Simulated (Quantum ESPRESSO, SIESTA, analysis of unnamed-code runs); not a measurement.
# RbCl (Fm-3m):V_Cl, a ladder of methods on one cell (SIESTA), part 2 of 5

We place the charge-transition levels of V_Cl in RbCl (Fm-3m) with atom-centred orbitals, then repeat the energies at other levels of method to see what holds. Model: a cell of 72 host atoms with 1 Cl taken out.

SIESTA 5.4.2; SIESTA numerical-orbital DFT, PBEsol, DZP basis, PseudoDojo 0.4.1 potentials converted to PSML; charged supercells in a uniform background, point-charge correction with alignment at far sites.

So far. Step 2 (Band edges): The gap at this level is 4.64 eV.

## 3. Relaxing each charge state

Level of this step: SIESTA numerical-orbital DFT, PBEsol, DZP basis, PseudoDojo 0.4.1 potentials converted to PSML; relaxation of all atoms of a defect supercell (SIESTA).

Each state starts from the atoms near the defect displaced at random, so that no symmetry of the ideal site is imposed. An odd electron count needs spin polarisation, and the total moment is held fixed to keep the state apart from its neighbours in spin. Basis functions without a nucleus stand at the vacant site, for electrons that may collect there. Charge 0 is shown in full.

defect.fdf reads:

```
SystemName                      Rb36Cl35
SystemLabel                     defect
NumberOfSpecies                 3
NumberOfAtoms                   72
%block ChemicalSpeciesLabel
  1   37 Rb
  2   17 Cl
  3  -17 Cl_ghost
%endblock ChemicalSpeciesLabel
LatticeConstant                 1.0 Ang
%block LatticeVectors
     0.000399000     9.958464000     9.958464000
     9.958464000     0.000399000     9.958464000
    13.277952000    13.277952000     0.000532000
%endblock LatticeVectors
AtomicCoordinatesFormat         Fractional
%block AtomicCoordinatesAndAtomicSpecies
     0.000000000     0.000000000     0.000000000  1
     0.166666642     0.166666642     0.124999981  2
     0.000000000     0.000000000     0.250000000  1
     0.166666642     0.166666642     0.374999981  2
     0.000000000     0.000000000     0.500000000  1
     0.166666642     0.166666642     0.624999981  2
     0.000000000     0.000000000     0.750000000  1
     0.166666642     0.166666642     0.874999981  2
     0.000000000     0.333333333     0.000000000  1
     0.166666642     0.499999975     0.124999981  2
     0.000000000     0.333333333     0.250000000  1
     0.166666642     0.499999975     0.374999981  2
     0.000000000     0.333333333     0.500000000  1
     0.166666642     0.499999975     0.624999981  2
     0.000000000     0.333333333     0.750000000  1
     0.166666642     0.499999975     0.874999981  2
     0.000000000     0.666666667     0.000000000  1
     0.166666642     0.833333308     0.124999981  2
     0.000000000     0.666666667     0.250000000  1
     0.166666642     0.833333308     0.374999981  2
     0.000000000     0.666666667     0.500000000  1
     0.166666642     0.833333308     0.624999981  2
     0.000000000     0.666666667     0.750000000  1
     0.166666642     0.833333308     0.874999981  2
     0.333333333     0.000000000     0.000000000  1
     0.499999975     0.166666642     0.124999981  2
     0.333333333     0.000000000     0.250000000  1
     0.499999975     0.166666642     0.374999981  2
     0.333333333     0.000000000     0.500000000  1
     0.499999975     0.166666642     0.624999981  2
     0.333333333     0.000000000     0.750000000  1
     0.499999975     0.166666642     0.874999981  2
     0.333333333     0.333333333     0.000000000  1
     0.499999975     0.499999975     0.124999981  2
     0.333333333     0.333333333     0.250000000  1
     0.499999975     0.499999975     0.374999981  2
     0.333333333     0.333333333     0.500000000  1
     0.333341215     0.333010453     0.752772703  1
     0.499999975     0.499999975     0.874999981  2
     0.333333333     0.666666667     0.000000000  1
     0.499999975     0.833333308     0.124999981  2
     0.333333333     0.666666667     0.250000000  1
     0.499999975     0.833333308     0.374999981  2
     0.336383600     0.663558482     0.498696545  1
     0.499999975     0.833333308     0.624999981  2
     0.334518104     0.663666802     0.752604553  1
     0.499999975     0.833333308     0.874999981  2
     0.666666667     0.000000000     0.000000000  1
     0.833333308     0.166666642     0.124999981  2
     0.666666667     0.000000000     0.250000000  1
     0.833333308     0.166666642     0.374999981  2
     0.666666667     0.000000000     0.500000000  1
     0.833333308     0.166666642     0.624999981  2
     0.666666667     0.000000000     0.750000000  1
     0.833333308     0.166666642     0.874999981  2
     0.666666667     0.333333333     0.000000000  1
     0.833333308     0.499999975     0.124999981  2
     0.666666667     0.333333333     0.250000000  1
     0.833333308     0.499999975     0.374999981  2
     0.663740754     0.334403677     0.502664668  1
     0.833333308     0.499999975     0.624999981  2
     0.666220183     0.330164782     0.752896125  1
     0.833333308     0.499999975     0.874999981  2
     0.666666667     0.666666667     0.000000000  1
     0.833333308     0.833333308     0.124999981  2
     0.666666667     0.666666667     0.250000000  1
     0.833333308     0.833333308     0.374999981  2
     0.665848514     0.666774988     0.497653236  1
     0.833333308     0.833333308     0.624999981  2
     0.666666667     0.666666667     0.750000000  1
     0.833333308     0.833333308     0.874999981  2
     0.499999975     0.499999975     0.624999981  3
%endblock AtomicCoordinatesAndAtomicSpecies
%block kgrid.MonkhorstPack
    1   0   0  0.25
    0   1   0  0.25
    0   0   1  0.25
%endblock kgrid.MonkhorstPack
XC.Functional                   GGA
XC.Authors                      PBEsol
PAO.BasisSize                   DZP
PAO.EnergyShift                 0.005 Ry
Mesh.Cutoff                     300 Ry
Spin                            polarized
%block DM.InitSpin
    38   0.200
    44   0.200
    46   0.200
    60   0.200
    68   0.200
%endblock DM.InitSpin
Spin.Fix                        true
Spin.Total                      1.0
OccupationFunction              FD
ElectronicTemperature           0.01 eV
MaxSCFIterations                150
SCF.MustConverge                true
SCF.Mixer.Method                Pulay
SCF.Mixer.Weight                0.1
SCF.Mixer.History               10
SCF.DM.Tolerance                3.0e-4
SCF.H.Tolerance                 3.0e-3 eV
WriteForces                     true
Charge.Mulliken                 end
SaveRho                         true
SaveElectrostaticPotential      true
Charge.Hirshfeld                end
Charge.Voronoi                  end
MD.TypeOfRun                    Broyden
MD.Steps                        90
MD.MaxForceTol                  0.04 eV/Ang
MD.MaxDispl                     0.15 Ang
WriteCoorStep                   true
AtomCoorFormatOut               Fractional
%block Geometry.Constraints
  atom [72]
%endblock Geometry.Constraints
```

Command:

```bash
$ OMP_NUM_THREADS=1 siesta defect.fdf > defect.out
```

Log:

```text
Version         : 5.4.2

                           ***********************
                           *  WELCOME TO SIESTA  *
                           ***********************

[...]
reinit: Reading from file defect.fdf

reinit: -----------------------------------------------------------------------
reinit: System Name: Rb36Cl35
reinit: -----------------------------------------------------------------------
reinit: System Label: defect
reinit: -----------------------------------------------------------------------

[...]
initatom: Reading input for the pseudopotentials and atomic orbitals ----------
Species number:   1 Atomic number:   37 Label: Rb
Species number:   2 Atomic number:   17 Label: Cl
Species number:   3 Atomic number:  -17 Label: Cl_ghost (floating PAOs)

[... pseudopotential checks and orbital generation ...]

prinput: Basis input

PAO.BasisType split

%block ChemicalSpeciesLabel
    1   37 Rb                      # Species index, atomic number, species label
    2   17 Cl                      # Species index, atomic number, species label
    3  -17 Cl_ghost                # Species index, atomic number, species label
%endblock ChemicalSpeciesLabel

%block PAO.Basis                 # Define Basis set
# WARNING: This information might be incomplete!
Rb                    4                    # Species label, number of l-shells
 n=4   0   1                         # n, l, Nzeta
   4.008
   1.000
 n=5   0   2                         # n, l, Nzeta
  11.245      8.471
   1.000      1.000
 n=4   1   1                         # n, l, Nzeta
   4.868
   1.000
 n=5   1   1                         # n, l, Nzeta
  11.245
   1.000
Cl                    2                    # Species label, number of l-shells
 n=3   0   2                         # n, l, Nzeta
   4.413      2.893
   1.000      1.000
 n=3   1   2 P   1                   # n, l, Nzeta, Polarization, NzetaPol
   5.490      3.619
   1.000      1.000
Cl_ghost              2                    # Species label, number of l-shells
 n=3   0   2                         # n, l, Nzeta
   4.413      2.893
   1.000      1.000
 n=3   1   2 P   1                   # n, l, Nzeta, Polarization, NzetaPol
   5.490      3.619
   1.000      1.000
%endblock PAO.Basis

prinput: ----------------------------------------------------------------------

coor:   Atomic-coordinates input format  =     Fractional

[...]
siesta: System type = bulk

initatomlists: Number of atoms, orbitals, and projectors:     72   792  1278

[... echo of the settings ...]

siesta: k-grid: Number of k-points = 1
siesta: k-points from Monkhorst-Pack grid
siesta: k-cutoff (effective) =     7.041 Ang
siesta: k-point supercell and displacements
siesta: k-grid:     1     0     0      0.250
siesta: k-grid:     0     1     0      0.250
siesta: k-grid:     0     0     1      0.250

diag: Algorithm                                     = D&C
diag: Absolute tolerance                            =  0.100E-15
diag: Orthogonalization factor                      =  0.100E-05

superc: Internal auxiliary supercell:     3 x     3 x     3  =      27
superc: Number of atoms, orbitals, and projectors:   1944  21384  34506

siesta: Constraint (1): pos
  [ 72 ]

                     ====================================
                        Begin Broyden opt. move =      0
                     ====================================

[...]
superc: Internal auxiliary supercell:     3 x     3 x     3  =      27
superc: Number of atoms, orbitals, and projectors:   1944  21384  34506

outcell: Unit cell vectors (Ang):
        0.000399    9.958464    9.958464
        9.958464    0.000399    9.958464
       13.277952   13.277952    0.000532

outcell: Cell vector modules (Ang)   :   14.083395   14.083395   18.777860
outcell: Cell angles (23,13,12) (deg):     59.9973     59.9973     59.9973
outcell: Cell volume (Ang**3)        :   2633.4174
[...]
Initializing Density Matrix...

[...]
DM filled with atomic data (user-defined):

InitMesh: MESH = 120 x 120 x 160 = 2304000
InitMesh: Mesh cutoff (required, used) =   300.000   300.970 Ry

[...]
iscf     Eharris(eV)        E_KS(eV)     FreeEng(eV)     dDmax     Ef_up Ef_dn(eV) dHmax(eV)
   scf:    1   -42199.598630   -42170.130382   -42170.130382  0.256884 -3.181820 -3.917123  3.306376
[...]
scf:    2   -42177.582522   -42173.974261   -42173.974261  0.031086 -3.171044 -3.715694  2.494432
[...]
scf:    3   -42184.034433   -42180.452494   -42180.452494  0.144529 -3.010693 -3.925714  1.929387
[...]
scf:    4   -42180.694561   -42180.583838   -42180.583838  0.011137 -3.184355 -3.913935  1.497849
[...]
scf:    5   -42180.709454   -42180.662297   -42180.662297  0.012792 -3.070247 -3.798611  0.264271
[...]
scf:    6   -42180.686477   -42180.676497   -42180.676497  0.005363 -3.495001 -3.483938  0.071774
[...]
scf:    7   -42180.677555   -42180.678210   -42180.678210  0.002221 -3.501264 -3.490229  0.174411
[...]
scf:    8   -42180.679602   -42180.679110   -42180.679110  0.001781 -3.469275 -3.458246  0.006132
[...]
scf:    9   -42180.679127   -42180.679123   -42180.679123  0.000251 -3.469734 -3.458706  0.003237
[...]
scf:   10   -42180.679125   -42180.679126   -42180.679126  0.000211 -3.468708 -3.457689  0.004334
[...]
scf:    1   -42180.481243   -42180.711215   -42180.711215  0.005821 -3.048674 -3.777598  0.045206
[...]
scf:    2   -42180.709469   -42180.710893   -42180.710893  0.001406 -3.425541 -3.415476  0.045154
[...]
scf:    3   -42180.711822   -42180.711541   -42180.711541  0.000804 -3.419865 -3.409703  0.012127
[...]
scf:    4   -42180.711547   -42180.711544   -42180.711544  0.000170 -3.419563 -3.409452  0.008927
[...]
scf:    5   -42180.711545   -42180.711545   -42180.711545  0.000077 -3.419928 -3.409862  0.000639
     spin moment: {S} , |S| = {        0.0        0.0    1.00000 }     1.00000

SCF Convergence by DM+H criterion
[...]
SCF cycle converged after 5 iterations

[...]
siesta: E_KS(eV) =           -42180.7115

siesta: Atomic forces (eV/Ang):
     1    0.007208    0.010373   -0.006308
     2    0.000783    0.000130    0.004619
     3   -0.005826   -0.004235    0.000533
     4   -0.002722   -0.001513    0.000757
     5   -0.000208   -0.000590   -0.003454
     6   -0.002089    0.000842   -0.000620
     7    0.004246    0.000508    0.001486
     8    0.000962    0.001679   -0.012850
     9   -0.002462    0.001004   -0.002578
    10   -0.003650    0.001444   -0.000444
[...]
68   -0.003410   -0.003741    0.007344
    69    0.001917    0.002189   -0.002163
    70    0.000822    0.000248    0.001965
    71    0.001040    0.002795   -0.003037
    72   -0.000201   -0.000154   -0.000008
   Tot    0.000369    0.002355   -0.002622
   Max    0.021103
   Res    0.004046    sqrt( Sum f_i^2 / 3N )
   Max    0.021103    constrained

Stress tensor Voigt[x,y,z,yz,xz,xy] (kbar):       -0.40       -0.43       -0.52       -0.13       -0.14        0.11
[...]
outcoor: Relaxed atomic coordinates (fractional):
    0.00003296   -0.00015310    0.00019179   1       1  Rb
    0.16647623    0.16654702    0.12505167   2       2  Cl
   -0.00004438    0.00014726    0.25001350   1       3  Rb
    0.16661408    0.16664194    0.37504211   2       4  Cl
    0.00020875   -0.00005366    0.50000629   1       5  Rb
    0.16654890    0.16661967    0.62513223   2       6  Cl
    0.00030259   -0.00042790    0.75005641   1       7  Rb
    0.16615677    0.16618728    0.87545507   2       8  Cl
   -0.00035655    0.33337576    0.00024014   1       9  Rb
    0.16654261    0.50012736    0.12508481   2      10  Cl
    0.00006577    0.33331707    0.24987372   1      11  Rb
    0.16656264    0.50013385    0.37507556   2      12  Cl
   -0.00007125    0.33337855    0.49993800   1      13  Rb
    0.16727211    0.49964778    0.62517164   2      14  Cl
   -0.00003416    0.33334353    0.75003786   1      15  Rb
    0.16674941    0.50000185    0.87520807   2      16  Cl
   -0.00038857    0.66673905    0.00029958   1      17  Rb
    0.16648895    0.83339222    0.12510965   2      18  Cl
    0.00022079    0.66651666    0.24982948   1      19  Rb
    0.16633280    0.83345439    0.37479132   2      20  Cl
[...]
0.66942515    0.33023579    0.75247487   1      62  Rb
    0.83346026    0.49994039    0.87488464   2      63  Cl
    0.66666871    0.66668691   -0.00001507   1      64  Rb
    0.83343516    0.83332827    0.12513852   2      65  Cl
    0.66682466    0.66660410    0.24969791   1      66  Rb
    0.83367157    0.83366825    0.37468627   2      67  Cl
    0.66894654    0.66902586    0.49815390   1      68  Rb
    0.83345161    0.83333506    0.62480716   2      69  Cl
    0.66668677    0.66654474    0.75005074   1      70  Rb
    0.83341784    0.83338623    0.87496094   2      71  Cl
    0.49999997    0.49999997    0.62499998   3      72  Cl_ghost

[...]
siesta: Final energy (eV):
siesta:  Band Struct. =   -8830.277495
siesta:       Kinetic =   12430.285491
siesta:       Hartree =    7987.137415
[...]
siesta:         Exch. =  -10208.671575
siesta:         Corr. =    -912.802809
[...]
siesta:   Exch.-corr. =  -11121.474383
siesta:  Ion-electron =  -28337.780690
siesta:       Ion-ion =  -23138.879377
[...]
siesta:         Total =  -42180.711545
siesta:      Fermi_up =      -3.419928
siesta:      Fermi_dn =      -3.409862

siesta: Stress tensor (static) (eV/Ang**3):
siesta:    -0.000250    0.000071   -0.000085
siesta:     0.000071   -0.000270   -0.000083
siesta:    -0.000085   -0.000083   -0.000325

siesta: Cell volume =       2633.417418 Ang**3

siesta: Pressure (static):
siesta:                Solid            Molecule  Units
siesta:           0.00000307          0.00000203  Ry/Bohr**3
siesta:           0.00028149          0.00018634  eV/Ang**3
siesta:           0.45099920          0.29855390  kBar

[...]
mulliken: Qtot =      285.000

[...]
mulliken: Qtot =      284.000

Mulliken Atomic Populations:
Atom #   charge [q] valence [e]      Sz [e]  Species
     1     0.434123    8.565877   -0.004864  Rb
     2    -0.430831    7.430831   -0.000027  Cl
     3     0.434113    8.565887   -0.004898  Rb
     4    -0.430037    7.430037   -0.000046  Cl
     5     0.411054    8.588946    0.027392  Rb
     6    -0.429654    7.429654    0.000092  Cl
     7     0.411427    8.588573    0.027341  Rb
     8    -0.432826    7.432826    0.000599  Cl
     9     0.423064    8.576936    0.011319  Rb
    10    -0.430643    7.430643   -0.000038  Cl
    11     0.421231    8.578769    0.013630  Rb
    12    -0.430064    7.430064    0.000106  Cl
    13     0.463472    8.536528   -0.048271  Rb
    14    -0.423950    7.423950    0.002456  Cl
    15     0.414550    8.585450    0.023229  Rb
    16    -0.423940    7.423940    0.002162  Cl
    17     0.421251    8.578749    0.013555  Rb
    18    -0.431116    7.431116    0.000044  Cl
    19     0.422845    8.577155    0.011311  Rb
    20    -0.432299    7.432299    0.000450  Cl
[...]
62     0.341578    8.658422    0.177493  Rb
    63    -0.430367    7.430367    0.000106  Cl
    64     0.431498    8.568502    0.000134  Rb
    65    -0.430999    7.430999   -0.000027  Cl
    66     0.460587    8.539413   -0.043906  Rb
    67    -0.432184    7.432184    0.000595  Cl
    68     0.350420    8.649580    0.156341  Rb
    69    -0.429527    7.429527    0.000092  Cl
    70     0.458892    8.541108   -0.042764  Rb
    71    -0.430261    7.430261   -0.000047  Cl
    72     6.975372    0.024628    0.017153  Cl_ghost
 Total     7.000000                1.000000

[...]
Job completed
```

The steps and moves of this run count from the displaced start.

The steps of the relaxation:

```csv
step,energy less that of the first step (eV),largest force (eV/Å)
0,0.0000,0.1632
1,-0.0030,0.1568
2,-0.0281,0.0569
3,-0.0283,0.0636
4,-0.0324,0.0214
```

The atoms that moved most (Å):

| atom | dx | dy | dz | length |
| --- | --- | --- | --- | --- |
| Rb60 | -0.085 | -0.004 | 0.017 | 0.086 |
| Rb44 | 0.046 | -0.059 | 0.000 | 0.075 |
| Rb68 | 0.029 | 0.037 | 0.053 | 0.071 |
| Rb38 | -0.029 | -0.032 | -0.050 | 0.066 |
| Rb46 | 0.044 | -0.041 | 0.016 | 0.062 |
| Rb62 | -0.005 | 0.026 | 0.033 | 0.042 |
| Cl55 | -0.001 | 0.017 | 0.000 | 0.017 |
| Cl22 | -0.010 | 0.010 | -0.001 | 0.015 |

The atoms nearest to the centre after the run:

```
atom  distance (Å)
Rb60         3.358
Rb44         3.366
Rb68         3.366
Rb46         3.368
Rb38         3.373
Rb62         3.380
Cl22         4.680
Cl61         4.683
Cl45         4.685
Cl14         4.687
Cl30         4.688
Cl59         4.688
Cl53         4.692
Cl36         4.692
Cl43         4.692
Cl16         4.696
```

Energies on the run's own zero. States near gap, by row:

```csv
spin,k,band,energy (eV),filled by count
up,0,281,-7.696,1
up,0,282,-7.678,1
up,0,283,-7.629,1
up,0,284,-7.626,1
up,0,285,-3.651,1
up,0,286,-2.601,0
up,0,287,-1.864,0
up,0,288,-1.804,0
up,0,289,-1.611,0
down,0,280,-7.697,1
down,0,281,-7.695,1
down,0,282,-7.676,1
down,0,283,-7.628,1
down,0,284,-7.624,1
down,0,285,-3.157,0
down,0,286,-2.407,0
down,0,287,-1.815,0
down,0,288,-1.726,0
```

Spin density in the ac plane at fractional y = 0.500, through the centre, with atoms of Cl within 0.45 Å of it.

Ten even steps from '0' (-0.01 × 1e-2 e/Å³) to '9' (2.42 × 1e-2 e/Å³), each cell a mean:
```
0000000000000000000000000000000000000000
0000000000000000000000000000000000000000
0000000000000000000000000000000000000000
0000000110000000000110000000000000000000
0000000000000000000000000000000000000000
0000000000001122222110000000000000000000
0000000000011234454433211000000000000000
0000000000012345678776532110000000000000
0000000110001235689999764321000110000000
0000000010000123467999876432100000000000
0000000000000011234567766432110000000000
0000000000000000012233444322110000000000
0000000000000000000001111111000000000000
0000000000000000000000000000000000000000
0000000000000000000011000000000110000000
0000000000000000000000000000000000000000
0000000000000000000000000000000000000000
0000000000000000000000000000000000000000
0000000000000000000000000000000000000000
0000000000000000000000000000000000000000
0000000000000000000000000000000000000000
0000000000000000000000000000000000000000
0000000000000000000000000000000000000000
0000000000000000000000000000000000000000
```
Columns run along a (14.1 Å), rows up along c (18.8 Å). Atoms in or near the plane, at fractional coordinates: Cl at (0.17, 0.13), Cl at (0.17, 0.38), Cl at (0.17, 0.63), Cl at (0.17, 0.88), Cl at (0.50, 0.13), Cl at (0.50, 0.38), Cl at (0.50, 0.88), Cl at (0.83, 0.12), Cl at (0.83, 0.38), Cl at (0.83, 0.63), Cl at (0.83, 0.87).

[end of part 2 of 5]

[Logs are printed without paths, hosts, clocks, repeated set-up lines and the standing remarks that a program may print on its own settings, such as how far it seeks lower states.]

[Hosts, paths, dates, database ids (printed as entryN), source tags and the programs' standing remarks are cut or masked in the printed files.]

[For some hosts the program warned that the k-mesh of the response run may be too coarse for force constants and the static dielectric constant; such warnings are not shown here.]

[Charge tables in the logs are Mulliken or Hirshfeld populations, whose sizes and signs can differ; where basis functions stand at a vacancy, SIESTA counts their charge against the missing atom's valence.]

[In relaxation paths of CP2K, step 0 can be the structure after the first move, since the trajectory file begins there, and the last row can be the final structure solved once more.]

[This study's Quantum ESPRESSO runs used version 7.5.]
